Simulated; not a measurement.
# TbCuGe: unfolded bands, part 3 of 3

Aim: the bands of TbCuGe unfolded onto the small cell's zone, to see what the superstructure does to them. Spin–orbit coupling is left out of the bands unless a step names it.

DFT, LDA+U, plane-wave PAW, default files, scalar-relativistic.

So far: The starting structure; Effective bands.

In doubt: a part-filled 4f shell, where there is one, can sit in one of many states, so energies may not be the lowest and differences between runs may mislead.

### 2. Effective bands (continued)

Shapes are the site's partial DOS without matrix elements, which overweights lines from ligand s bands. The intensity by emission energy less the core level's binding energy, zero at the Fermi level; read off at these points; values in % of the unpolarised maximum:

```
emission energy less the core level's binding energy (eV)  Ge K-beta valence  Ge K-beta valence, E along x  Ge K-beta valence, E along y  Ge K-beta valence, E along z  Ge L3-N1  Cu L-alpha
                                                    -25.0               1.21                          1.21                          1.21                          1.21     0.459      0.0756
                                                    -24.0               1.68                          1.67                          1.67                          1.70     0.646      0.0937
                                                    -23.0               2.06                          2.04                          2.04                          2.10     0.799       0.104
                                                    -22.0               2.22                          2.20                          2.20                          2.27     0.921       0.112
                                                    -21.0               2.02                          2.00                          2.00                          2.06     0.894       0.116
                                                    -20.0               1.60                          1.61                          1.61                          1.60     0.796       0.115
                                                    -19.0               1.35                          1.37                          1.37                          1.31     0.828       0.124
                                                    -18.0               1.27                          1.31                          1.31                          1.20     0.953       0.139
                                                    -17.0               1.31                          1.36                          1.36                          1.21      1.16       0.159
                                                    -16.0               1.42                          1.48                          1.48                          1.29      1.48       0.185
                                                    -15.0               1.60                          1.69                          1.69                          1.43      1.97       0.218
                                                    -14.0               1.87                          1.98                          1.98                          1.65      2.78       0.263
                                                    -13.0               2.25                          2.40                          2.40                          1.96      4.25       0.325
                                                    -12.0               2.82                          3.02                          3.02                          2.41      7.32       0.414
                                                    -11.0               3.69                          3.99                          3.99                          3.09      15.5       0.560
                                                    -10.0               5.10                          5.57                          5.57                          4.17      42.2       0.865
                                                     -9.0               7.07                          7.81                          7.81                          5.60      94.3        1.55
                                                     -8.0               9.68                          10.8                          10.8                          7.40      67.2        1.82
                                                     -7.0               15.0                          17.1                          17.1                          10.9      22.1        2.39
                                                     -6.0               28.1                          32.8                          32.8                          18.9      10.9        4.72
                                                     -5.0               53.6                          61.8                          61.8                          37.2      10.6        14.7
                                                     -4.0               72.3                          77.7                          77.7                          61.3      10.2        60.5
                                                     -3.0               76.2                          79.1                          79.1                          70.4      12.7        81.0
                                                     -2.0               93.4                          93.2                          93.2                          93.8      11.2        20.9
                                                     -1.7               98.3                          95.1                          95.1                           104      10.0        16.1
                                                     -1.4               99.9                          93.3                          93.3                           113      8.70        13.3
                                                     -1.1               96.7                          87.2                          87.2                           115      7.21        11.4
                                                     -1.0               94.3                          84.3                          84.3                           114      6.69        10.8
                                                      0.0               51.9                          45.1                          45.1                          65.3      2.77        3.82
                                                      1.0               23.5                          21.0                          21.0                          28.3      1.43        1.69
```

Sums over each group's atoms; left-over states aren't shared out by site. Site centres, by row:

```
group  element  shell  occupied states  centre of occupied part (eV)  centre up to the window's top (eV)
  Tb1       Tb     6s            1.018                        -5.827                              -5.293
  Tb1       Tb     5p            11.74                        -22.47                              -22.47
  Tb1       Tb     5d            5.261                        -3.498                              -2.286
  Tb1       Tb     4f            16.05                          -7.9                              -7.859
  Ge3       Ge     4s            2.585                        -8.119                              -8.052
  Ge3       Ge     4p             6.22                        -2.943                              -2.749
  Ge3       Ge     3d            19.99                           -24                                 -24
  Cu5       Cu     4s            1.198                        -5.926                              -5.712
  Cu5       Cu     3d            19.38                        -3.362                              -3.326
```

Shapes are the site's partial DOS without matrix elements, which overweights lines from ligand s bands. Emission peaks, by row:

```
                        line  energy (eV)  height (%)
           Ge K-beta valence        -1.45         100
Ge K-beta valence, E along x         -1.7       95.18
Ge K-beta valence, E along y         -1.7       95.18
Ge K-beta valence, E along z        -1.15       115.8
                    Ge L3-N1         -8.7         100
                    Ge L3-N1         -4.6       11.07
                    Ge L3-N1         -2.8       12.91
                  Cu L-alpha        -3.35         100
```

The spectra weight each projected shell by its atomic cross section (Dirac–Hartree–Slater) and angular factor, for unpolarised light with the analyser at 60° from the beam. Broadening, on top of any smearing of the DOS itself: a Gaussian of 0.35 eV and a Lorentzian of 0.05 eV plus 0.08 times the binding energy (full widths), Fermi edge at 20 K. Curves are cut 10 eV under the photon energy, above any shell that the free atom's threshold puts out of reach, or at the lower edge of the window: 11.2 eV at 21.2 eV, 25.6 eV at 60 eV, 25.6 eV at 150 eV, 25.6 eV at 1486.7 eV and 25.6 eV at 9251.7 eV. A star in tables and legends marks shells that hold the states left over by the projection (0.3 % of the filled ones), a stand-in for orbitals that the files don't project on. Dipole terms alone, which is rough above 3 keV; no background, satellites or final-state effects.

Share of each shell in the spectrum's area (%), by photon energy:

```
shell  21.2 eV  60 eV  150 eV  1486.7 eV  9251.7 eV
Tb 5p      0.0    7.4     1.1       16.6       75.3
Tb 5d     36.9    1.8     0.1        2.2        2.6
Tb 4f      7.6   24.3    31.2       37.0        4.9
Ge 4s      0.0    0.5     0.3        1.6        6.6
Ge 4p     13.7    0.3     0.3        1.8        2.2
Ge 3d      0.0   19.7    38.8       28.4        4.8
Cu 3d     41.5   45.8    28.3       11.9        1.7
```

At this lattice the functional leaves a pressure of -5.7 GPa, which narrows the bands against the functional's own equilibrium. At the Fermi level the DOS is 1.07 states/eV a cell, and on the broadened curves Tb 5d holds 61 % of the total there.

### 3. Outcome

```yaml
least_gap_of_the_main_run_on_its_meshes_and_path: under 0.05 eV or none
weight_of_the_stored_levels_near_the_edges_6_ev_each_way_at_most_held_by_levels_of_under_half_a_state: 15 %, in 4.8 levels a point
strongest_listed_peak_within_13_ev_of_the_zero_at_1486p7_ev: 8.6 eV binding, mostly Tb 4f
strongest_listed_peak_within_13_ev_of_the_zero_at_21p2_ev: 3.4 eV binding, mostly Cu 3d
tb_4f_centre_of_the_filled_part: -7.90 eV (8.0 states an atom)
```

What this shows: In TbCuGe, 38 % of the unfolded weight of the stored levels near the edges (6 eV each way at most) lies in levels of weight 0.8 or more, which follow one band of the small cell, and 15 % in levels under 0.5 (counting the strongest levels, 40 or so a point); close or degenerate levels can share a band's weight without a visible splitting, and the cell has no clear gap on its mesh. At 21.2 eV the valence spectrum has its highest listed peaks within 10.8 eV at 1.0 eV (Tb 5d) and 3.4 eV (Cu 3d). At 1486.7 eV the valence spectrum has its highest listed peaks within 13 eV at 3.4 eV (Cu 3d), 4.2 eV (Tb 4f) and 8.6 eV (Tb 4f). The shell named is the one with most of the intensity, cross sections included, not always the one with most states there. The state is magnetic, reached from one typed start; no other magnetic start was tried. The structure comes from a computed Materials Project entry, not from a measurement. Band theory can't give the multiplets or the screened and unscreened peaks that open f shells show in photoemission, so the f part is a rough guide. Spin–orbit coupling is left out, which matters for the heavy atoms here. The small cell is a construct: the lattice that results if the sites told apart by the superstructure are taken as alike. No such crystal need exist. Point labels of the unfolded spectra are those of the small cell's ideal zone; band tables of other cells use their own zones, and a strained cell shifts the points a little. In an ordered cell, fractional weights come from the new period, which folds the small cell's bands onto each other and mixes them.

Run time: 4.6 min on 4 threads of Arm Neoverse V1, shared host (SCF, states at listed k-points, bands and DOS, LDA+U, spin-polarised, TbCuGe, 6 atoms, k-mesh 12×12×6, cutoff 420 eV, dense mesh 12×12×8).

[Logs are printed without paths, hosts, clocks, repeated set-up lines and the standing remarks that a program may print on its own settings, such as how far it seeks lower states.]

[Hosts, paths, dates, database ids (printed as entryN), source tags and the programs' standing remarks are cut or masked in the printed files.]

[Maps of the electrostatic potential energy from the program leave out the sawtooth potential of an applied field or a dipole correction, so their vacuum need not be flat; work functions include it.]
